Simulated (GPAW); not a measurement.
# The (100) face of bcc Ta (8-atom slab): surface electronic structure, part 2 of 2

Aim: the bands that angle-resolved photoemission would see on the (100) face of bcc Ta (8-atom slab), and the vacuum level. Spin–orbit coupling is left out of the bands unless a step names it.

GPAW 26.7.0; DFT, PBEsol, PAW datasets of GPAW, plane waves, scalar-relativistic.

So far, work function, upper face (eV): step 3 (relaxation) 3.87.

### Step 4. Bands by layer (continued)

Electrostatic potential energy averaged over the atom's compensation charge by atom:

| atom | electrostatic potential energy averaged over the atom's compensation charge (eV) |
| --- | --- |
| Ta1 | -86.8 |
| Ta2 | -85.9 |
| Ta3 | -86.1 |
| Ta4 | -86.0 |
| Ta5 | -86.0 |
| Ta6 | -86.1 |
| Ta7 | -85.9 |
| Ta8 | -86.8 |

States with weight above 0.08 nearest the zero at M of the zone, within the window kept, -7.7 to 1.6 eV (levels that the program groups as degenerate share a row):

| E (eV) | weight, total | weight, top | weight, middle |
| --- | --- | --- | --- |
| -3.53 | 2.00 | 0.61 | 0.24 |
| -2.37 | 2.00 | 0.60 | 0.77 |
| -1.65 | 2.00 | 0.26 | 0.91 |
| -1.63 | 2.00 | 0.11 | 1.52 |
| -1.44 | 2.00 | 0.43 | 0.64 |
| -1.43 | 2.00 | 0.57 | 0.27 |
| -1.26 | 2.00 | 0.82 | 0.18 |
| -0.93 | 2.00 | 0.66 | 0.54 |
| -0.22 | 2.00 | 0.42 | 0.71 |
| 0.84 | 2.00 | 0.23 | 1.28 |

States with weight above 0.08 nearest the zero at Γ of the zone, within the window kept, -7.7 to 1.6 eV (levels that the program groups as degenerate share a row):

| E (eV) | weight, total | weight, top | weight, middle |
| --- | --- | --- | --- |
| -0.33 | 1.00 | 0.20 | 0.31 |
| 0.02 | 1.00 | 0.48 | 0.01 |
| 0.04 | 1.00 | 0.49 | 0.01 |
| 0.44 | 1.00 | 0.34 | 0.17 |
| 0.53 | 1.00 | 0.41 | 0.05 |
| 0.64 | 2.00 | 0.17 | 1.52 |
| 0.64 | 2.00 | 0.39 | 0.78 |
| 0.76 | 2.00 | 0.80 | 0.12 |
| 0.89 | 2.00 | 0.82 | 0.27 |
| 1.34 | 1.00 | 0.28 | 0.40 |

States with weight above 0.08 nearest the zero at X of the zone, within the window kept, -7.7 to 1.6 eV (levels that the program groups as degenerate share a row):

| E (eV) | weight, total | weight, top | weight, middle |
| --- | --- | --- | --- |
| -3.74 | 2.00 | 0.16 | 1.43 |
| -3.38 | 2.00 | 0.88 | 0.16 |
| -1.60 | 2.00 | 0.49 | 0.68 |
| -1.39 | 2.00 | 0.56 | 0.41 |
| -1.27 | 2.00 | 0.62 | 0.24 |
| -1.04 | 2.00 | 0.57 | 0.47 |
| -0.29 | 2.00 | 0.48 | 1.01 |
| -0.23 | 2.00 | 0.52 | 0.86 |
| 0.72 | 2.00 | 0.37 | 0.86 |
| 0.85 | 2.00 | 0.36 | 0.74 |

The largest force component on a free atom is 0.056 eV/Å, a little over the usual target of 0.03 eV/Å.

### Step 5. Core holes

System of this step: Ta. The cell holds 32 atoms: 32 Ta. Its edges and angles: a = 6.605 Å, b = 6.605 Å, c = 24.559 Å, α = 90.0°, β = 90.0°, γ = 90.0°. It derives from Ta. How the cell was made: stoichiometric; both faces alike. Regions: L1, 4 atoms (4 Ta); L2, 4 atoms (4 Ta); L3, 4 atoms (4 Ta); mid, 8 atoms (8 Ta); rest, 12 atoms (12 Ta). Vacuum lies along c.

Core levels are what XPS measures. Each chosen atom gets a core hole in a self-consistent pass of its own, in a cell repeated 2×2×1 to part the hole from its images.

Contents of run.py:

```python
import json
import numpy as np
from ase import Atoms
from ase.parallel import paropen
from gpaw import GPAW, PW, FermiDirac, Mixer, MixerDif, setup_paths

setup_paths.insert(0, '.')
atoms = Atoms(['Ta', 'Ta', 'Ta', 'Ta', 'Ta', 'Ta', 'Ta', 'Ta', 'Ta', 'Ta', 'Ta', 'Ta', 'Ta', 'Ta', 'Ta', 'Ta', 'Ta', 'Ta', 'Ta', 'Ta', 'Ta', 'Ta', 'Ta', 'Ta', 'Ta', 'Ta', 'Ta', 'Ta', 'Ta', 'Ta', 'Ta', 'Ta'],
              cell=[[6.60512, 0.0, 0.0], [0.0, 6.60512, 0.0], [0.0, 0.0, 24.55896]],
              scaled_positions=[[0.5, 0.5, 0.725877], [0.5, 1.0, 0.725877], [1.0, 0.5, 0.725877], [1.0, 1.0, 0.725877], [0.25, 0.25, 0.668003], [0.25, 0.75, 0.668003], [0.75, 0.25, 0.668003], [0.75, 0.75, 0.668003], [0.5, 0.5, 0.601488], [0.5, 1.0, 0.601488], [1.0, 0.5, 0.601488], [1.0, 1.0, 0.601488], [0.25, 0.25, 0.533619], [0.25, 0.75, 0.533619], [0.75, 0.25, 0.533619], [0.75, 0.75, 0.533619], [0.5, 0.5, 0.466381], [0.5, 1.0, 0.466381], [1.0, 0.5, 0.466381], [1.0, 1.0, 0.466381], [0.25, 0.25, 0.398519], [0.25, 0.75, 0.398519], [0.75, 0.25, 0.398519], [0.75, 0.75, 0.398519], [0.5, 0.5, 0.331998], [0.5, 1.0, 0.331998], [1.0, 0.5, 0.331998], [1.0, 1.0, 0.331998], [0.25, 0.25, 0.274118], [0.25, 0.75, 0.274118], [0.75, 0.25, 0.274118], [0.75, 0.75, 0.274118]],
              pbc=(True, True, True))
params = dict(mode=PW(420),
              xc='PBEsol',
              kpts={'size': (6, 6, 1), 'gamma': True},
              occupations=FermiDirac(0.05),
              nbands=-8,
              maxiter=200,
              txt='gs.txt',
              mixer=Mixer(0.05, 8, 80))
atoms.calc = calc = GPAW(**params)
atoms.get_potential_energy()
ef = calc.get_fermi_level()
nk, ns = len(calc.get_ibz_k_points()), calc.get_number_of_spins()
out = dict(free=atoms.get_potential_energy(force_consistent=True), ef=ef, nel=calc.get_number_of_electrons(), cell=atoms.cell[:], frac=atoms.get_scaled_positions(wrap=False),
           eig=[[calc.get_eigenvalues(k, s) for k in range(nk)] for s in range(ns)], forces=atoms.get_forces(apply_constraint=False))
out['v'] = calc.get_electrostatic_potential().mean(axis=(0, 1))
out['site_potential'] = calc.get_atomic_electrostatic_potentials()
e0 = out['free'] + calc.get_reference_energy()
out['levels'] = {}
for i in [0, 4, 8, 12]:
    hole = atoms.copy()
    hole.calc = GPAW(**{**params, 'charge': -1, 'txt': f'hole{i}.txt', 'setups': {**params.get('setups', {}), i: 'hole' + params.get('setups', {}).get(atoms[i].symbol, '')}})
    out['levels'][i] = hole.get_potential_energy(force_consistent=True) + hole.calc.get_reference_energy() - e0
    with paropen('out.json', 'w') as f:
        json.dump(out, f, default=lambda a: a.tolist())
```

Run with:

```sh
$ gpaw-setup -f PBEsol Ta > setup.log
$ gpaw-setup -f PBEsol --core-hole=4f,1.0 --name=hole Ta > setup.log
$ OMP_NUM_THREADS=1 mpirun -n 8 gpaw python run.py > run.log
```

Elapsed: 46 min, on 8 MPI ranks of Arm Neoverse V1, shared host.

The run was cut off at its time limit.

### Step 6. Summary of results

| Quantity | Value |
| --- | --- |
| work function | 3.87 eV |
| states held at the top | 0.02 eV at Γ (48 % on each face); 0.04 eV at Γ (49 % on each face); 0.53 eV at Γ (41 % on each face) |

In words: The Fermi level of the (100) face of bcc Ta (8-atom slab) lies 3.87 eV below the vacuum. 3 levels of weight over 0.3 between −3.0 and 1.6 eV at the labelled points keep to the outer layers (over 36 % in the top region, under 6 % in the middle), as surface states do (in so thin a slab a quantum-well level with a node in the middle can look the same); of these the nearest to the zero is at 0.02 eV (Γ). Small or evenly spaced maxima in the DOS and spectra can be ripples of the k-mesh or the slab's few quantum-well levels. Spin–orbit coupling is left out, which matters for the heavy atoms here. The slab's own atoms span 11.1 Å, so bulk bands appear as a few quantum-well levels, and states of the two faces can mix.

[Logs are printed without paths, hosts, clocks, repeated set-up lines and the standing remarks that a program may print on its own settings, such as how far it seeks lower states.]

[Hosts, paths, dates, database ids (printed as entryN), source tags and the programs' standing remarks are cut or masked in the printed files.]

[Maps of the electrostatic potential energy from the unnamed code leave out the sawtooth potential of an applied field or a dipole correction, so their vacuum need not be flat; work functions include it.]
